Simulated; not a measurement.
# Band gap of TiNCl (layers cut from the bulk crystal) from density functionals to GW

Aim: the gap of TiNCl (layers cut from the bulk crystal) at several levels of theory on one structure, with the time that each takes.

Program: an electronic-structure code. Level of theory: density functionals, hybrids and G0W0, plane waves, PAW. Results are calculated unless marked as measured.

Report form: the programs' logs are mostly left out.

**1. The starting structure**

The cell holds 6 atoms: 2 Cl, 2 Ti and 2 N. Cell: a = 3.213 Å, b = 3.902 Å, c = 33.500 Å, α = 90.0°, β = 90.0°, γ = 90.0°. It derives from TiNCl. Vacuum lies along c.

The structure was relaxed with PBEsol-D3(BJ). At the settings of the band run the largest force is still 0.06 eV/Å. The runs that relaxed it are not among those shown. The Coulomb interaction is cut off across the vacuum.

**2. PBEsol on the 6×6×1 mesh**

Levels along a band path, at the cheap level, show where the edges lie and whether the meshes to come will hold them.

This step: DFT, PBEsol, plane waves, PAW; PAW set soft_1.

The input, input.yaml:

```yaml
crystal:
  lattice:
    - [3.2132973075, 0.0, 0.0]
    - [0.0, 3.9022373204, 0.0]
    - [0.0, 0.0, 33.5]
  atoms:
    - { symbol: Cl, position: [0.0, 0.0, 0.4228414415] }
    - { symbol: Ti, position: [0.5, 0.0, 0.477159103] }
    - { symbol: "N", position: [0.5, 0.5, 0.4883901801] }
    - { symbol: "N", position: [0.0, 0.0, 0.5116098199] }
    - { symbol: Ti, position: [0.0, 0.5, 0.522840897] }
    - { symbol: Cl, position: [0.5, 0.5, 0.5771585585] }
  periodic: [true, true, false]
kpoints:
  mp_grid: { grid: [6, 6, 1] }
  band_path:
    path: [[0, 0, 0], [0.5, 0, 0], [0.5, 0.5, 0], [0, 0.5, 0], [0, 0, 0]]
    npoints: 10
hamiltonian:
  xc: pbesol
  pseudopotentials: { kind: paw, paw: { folder: soft_1 }, xc_functional: pbe }
scf:
  occupations: { method: fermi_dirac, width: 0.02 }
  n_extra_bands: 6
output:
  eigenvalues: true
  forces: true
  stress: true
  write_density: true
  write_potential: true
  elf: true
  volumetric_format: npy
```

Started as:

```bash
$ dft run input.yaml --threads 4 --pin off --max-ram 17510MiB --backend cpu --events-out ev --progress --plain --runs-dir out
```

The job ended after 18 s (4 threads of Arm Neoverse N1, shared host; peak memory 0.86 GiB; 68 s of CPU time).

Numbers from this step:

```yaml
filled_bands: 24
gap: 0.5290 eV
valence_top_at: Γ
conduction_bottom_at: Γ
least_direct_gap: 0.5290 eV
cell_height: 33.5 Å
thickness_between_outer_atoms: 5.170 Å
ionisation_potential_top_face: 6.360 eV
electron_affinity_top_face: 5.831 eV
```

The gap is direct, at Γ.

**3. PBEsol+SOC on the 8×6×1 mesh**

The many-body steps leave out spin-orbit coupling, so its effect is taken from a two-component run, with twice the bands.

This step: DFT, PBEsol with spin-orbit coupling, plane waves, PAW; PAW set soft_1.

input.yaml, as its differences from that of step 2:

```diff
@@ -14,3 +14,3 @@
 kpoints:
-  mp_grid: { grid: [6, 6, 1] }
+  mp_grid: { grid: [8, 6, 1] }
   band_path:
@@ -20,6 +20,9 @@
   xc: pbesol
-  pseudopotentials: { kind: paw, paw: { folder: soft_1 }, xc_functional: pbe }
+  pseudopotentials: { kind: paw_fr, paw: { folder: soft_1 }, xc_functional: pbe }
 scf:
   occupations: { method: fermi_dirac, width: 0.02 }
-  n_extra_bands: 6
+  n_extra_bands: 12
+magnetization:
+  noncollinear: true
+  spin_orbit: true
 output:
@@ -28,5 +31 @@
   stress: true
-  write_density: true
-  write_potential: true
-  elf: true
-  volumetric_format: npy
```

The job ended after 2.7 min (4 threads; peak memory 2.1 GiB; 10 min of CPU time).

Numbers from this step:

- filled bands: 48
- gap: 0.5336 eV
- valence top at: Γ
- conduction bottom at: Γ
- least direct gap: 0.5336 eV
- cell height: 33.5 Å
- thickness between outer atoms: 5.170 Å
- ionisation potential (top face): 6.362 eV
- electron affinity (top face): 5.828 eV

The gap is that of PBEsol.

**4. r2SCAN on the 8×6×1 mesh**

The meta-GGA depends on the orbitals through the kinetic-energy density, which usually opens the gap somewhat.

This step: DFT, r2SCAN, plane waves, PAW; PAW set soft_1.

input.yaml, the sections that differ from step 3:

```yaml
kpoints:
  mp_grid: { grid: [8, 6, 1] }
  band_path:
    path: [[0.0, 0.0, 0.0], [0.5, 0.0, 0.0], [0.5, 0.5, 0.0], [0.0, 0.5, 0.0]]
    npoints: 1
hamiltonian:
  xc: r2scan
  pseudopotentials: { kind: paw, paw: { folder: soft_1 } }
scf:
  occupations: { method: fixed }
  n_extra_bands: 6
# crystal, output: as in step 3
# magnetization: removed
```

It took 29 s on 4 threads; peak memory 1.5 GiB.

This step gave:

```yaml
gap: 0.8674 eV
valence_top_at: Γ
conduction_bottom_at: Γ
least_direct_gap: 0.8674 eV
ionisation_potential_top_face: 6.661 eV
electron_affinity_top_face: 5.794 eV
```

The gap stands +0.34 eV against PBEsol.

**5. HSE06 on the 4×4×1 mesh**

HSE06 mixes in a quarter of exact exchange at short range. Exchange couples all pairs of k points, which makes a full band path dear, so levels are read on the mesh and at chosen points.

This step: DFT, HSE06, plane waves, PAW; PAW set soft_1.

input.yaml, as its differences from that of step 4:

```diff
@@ -14,3 +14,3 @@
 kpoints:
-  mp_grid: { grid: [8, 6, 1] }
+  mp_grid: { grid: [4, 4, 1] }
   band_path:
@@ -19,3 +19,3 @@
 hamiltonian:
-  xc: r2scan
+  xc: hse06
   pseudopotentials: { kind: paw, paw: { folder: soft_1 } }
@@ -24,5 +24,8 @@
   n_extra_bands: 6
+  convergence: { dr2_threshold: 1.0e-10 }
 output:
   eigenvalues: true
-  forces: true
-  stress: true
+  write_density: true
+  write_potential: true
+  elf: true
+  volumetric_format: npy
```

The job ended after 2.8 min (4 threads; peak memory 6.7 GiB; 10 min of CPU time).

This step gave:

```
gap                             : 1.608 eV
valence top at                  : Γ
conduction bottom at            : Γ
least direct gap                : 1.608 eV
ionisation potential (top face) : 7.078 eV
electron affinity (top face)    : 5.470 eV
```

The gap stands +1.08 eV against PBEsol.

**6. PBE0 on the 4×4×1 mesh**

PBE0 differs from HSE06 by long-range exchange, so the pair shows what that tail is worth.

This step: DFT, PBE0, plane waves, PAW; PAW set soft_1.

input.yaml, as its differences from that of step 5:

```diff
@@ -19,3 +19,3 @@
 hamiltonian:
-  xc: hse06
+  xc: pbe0
   pseudopotentials: { kind: paw, paw: { folder: soft_1 } }
@@ -24,8 +24,3 @@
   n_extra_bands: 6
-  convergence: { dr2_threshold: 1.0e-10 }
 output:
   eigenvalues: true
-  write_density: true
-  write_potential: true
-  elf: true
-  volumetric_format: npy
```

It took 2.6 min on 4 threads; peak memory 6.7 GiB.

This step gave:

```yaml
gap: 2.300 eV
valence_top_at: Γ
conduction_bottom_at: Γ
least_direct_gap: 2.300 eV
ionisation_potential_top_face: 7.432 eV
electron_affinity_top_face: 5.132 eV
```

The gap stands +1.77 eV against PBEsol.

**7. G0W0@PBEsol, 6×4×1 mesh, 499 empty bands, screening to 65 eV, PAW set soft_1 files**

Now the one-shot GW correction: screening in the RPA, then the self-energy of the levels asked for. This step takes PAW set soft_1 files.

This step: G0W0 on PBEsol, plane waves, PAW; PAW set soft_1.

input.yaml, as its differences from that of step 6:

```diff
@@ -14,13 +14,14 @@
 kpoints:
-  mp_grid: { grid: [4, 4, 1] }
-  band_path:
-    path: [[0.0, 0.0, 0.0], [0.5, 0.0, 0.0], [0.5, 0.5, 0.0], [0.0, 0.5, 0.0]]
-    npoints: 1
+  mp_grid: { grid: [6, 4, 1] }
 hamiltonian:
-  xc: pbe0
-  pseudopotentials: { kind: paw, paw: { folder: soft_1 } }
+  xc: pbesol
+  pseudopotentials: { kind: paw, paw: { folder: soft_1 }, xc_functional: pbe }
 scf:
   occupations: { method: fixed }
-  n_extra_bands: 6
-output:
-  eigenvalues: true
+  convergence: { dr2_threshold: 1.0e-10 }
+gw:
+  n_empty_bands: 499
+  ecut_chi: 65.0
+  qp_bands: [v2, c2]
+  qp_kpoints: band_edges
+  screening: { model: contour_deformation }
```

Run time: 9.7 min. Hardware: 4 threads; peak memory 3.5 GiB; 37 min of CPU time.

This step gave:

| Property | Result |
| --- | --- |
| bands summed | 523 |
| plane waves in the screening matrix | 505 |
| G0W0 gap on the mesh | 1.839 eV |
| k of the valence top | 0, 0, 0 |
| k of the conduction bottom | 0, 0, 0 |
| starting gap on the mesh | 0.5360 eV |
| least direct G0W0 gap on the computed points | 1.839 eV |

The gap on the mesh goes from 0.54 eV to 1.84 eV, a correction of +1.30 eV. The program marks an edge row as in doubt. Between the two edge states, bare exchange in place of the xc potential would open the gap by 9.12 eV, and correlation takes back 7.81 eV.

**8. All levels together**

Times are wall times on 4 threads of Arm Neoverse N1, shared host, good to a factor of about two. G0W0 rows are gaps on the mesh, lowered by the amount that the mesh misses the start's edges, a rough step that assumes the same correction there, and left as they are where G0W0 moved an edge. Each GW time includes its own self-consistent start, and the row with a band path holds that path's cost.

| level | mesh | empty bands, cutoff | gap (eV) | least direct gap (eV) | time |
| --- | --- | --- | --- | --- | --- |
| PBEsol | 6×6×1 | - | 0.53 | 0.53 | 18 s |
| PBEsol+SOC | 8×6×1 | - | 0.53 | 0.53 | 2.7 min |
| r2SCAN | 8×6×1 | - | 0.87 | 0.87 | 29 s |
| HSE06 | 4×4×1 | - | 1.61 | 1.61 | 2.8 min |
| PBE0 | 4×4×1 | - | 2.30 | 2.30 | 2.6 min |
| G0W0@PBEsol | 6×4×1 | 499, 65 eV | 1.84 | - | 9.7 min |

**9. What came out**

```yaml
pbesol: 0.53 eV
pbesol_soc: 0.53 eV
r2scan: 0.87 eV
hse06: 1.61 eV
pbe0: 2.30 eV
g0w0_pbesol: 1.84 eV (523 bands)
how_g0w0_is_read: gap on the mesh, lowered by the amount that the mesh misses the start's edges, a rough step that assumes the same correction there
known_limits: not at the basis limit; coarse mesh for a sheet
```

**Reading.** The lowest rung within 0.25 eV of G0W0@PBEsol is HSE06 (1.61 eV). Of the functionals, HSE06 lies nearest G0W0@PBEsol (−0.23 eV), at 0.29 times its time. PBE0 lies 0.69 eV above HSE06, from the long-range exchange that HSE06 screens away. Spin-orbit coupling changes the gap by about a hundredth of an eV at most, on unlike meshes. Bands and cutoff are finite, so the gap is not at the basis limit. The miss can reach some tenths of an eV and take either sign; the mesh is an error of its own. The mesh in the plane is coarse for a sheet; gap and any exciton binding can still move on denser ones. The program marks a band-edge row as in doubt, so the gap is less sure than its digits.

[Paths, hosts, dates, memory and timing lines, banners, echoed tables and standing remarks are left out of the program output.]

[Logs are printed without paths, hosts, clocks, repeated set-up lines and the standing remarks that a program may print on its own settings, such as how far it seeks lower states.]

[Runs of the session that timed out or met a known fault of the program may be left out.]

[Cells called generated may have been cut or substituted from an entry of the Crystallography Open Database or the Materials Project.]

[Hosts, paths, dates, database ids (printed as entryN), source tags and the programs' standing remarks are cut or masked in the printed files.]
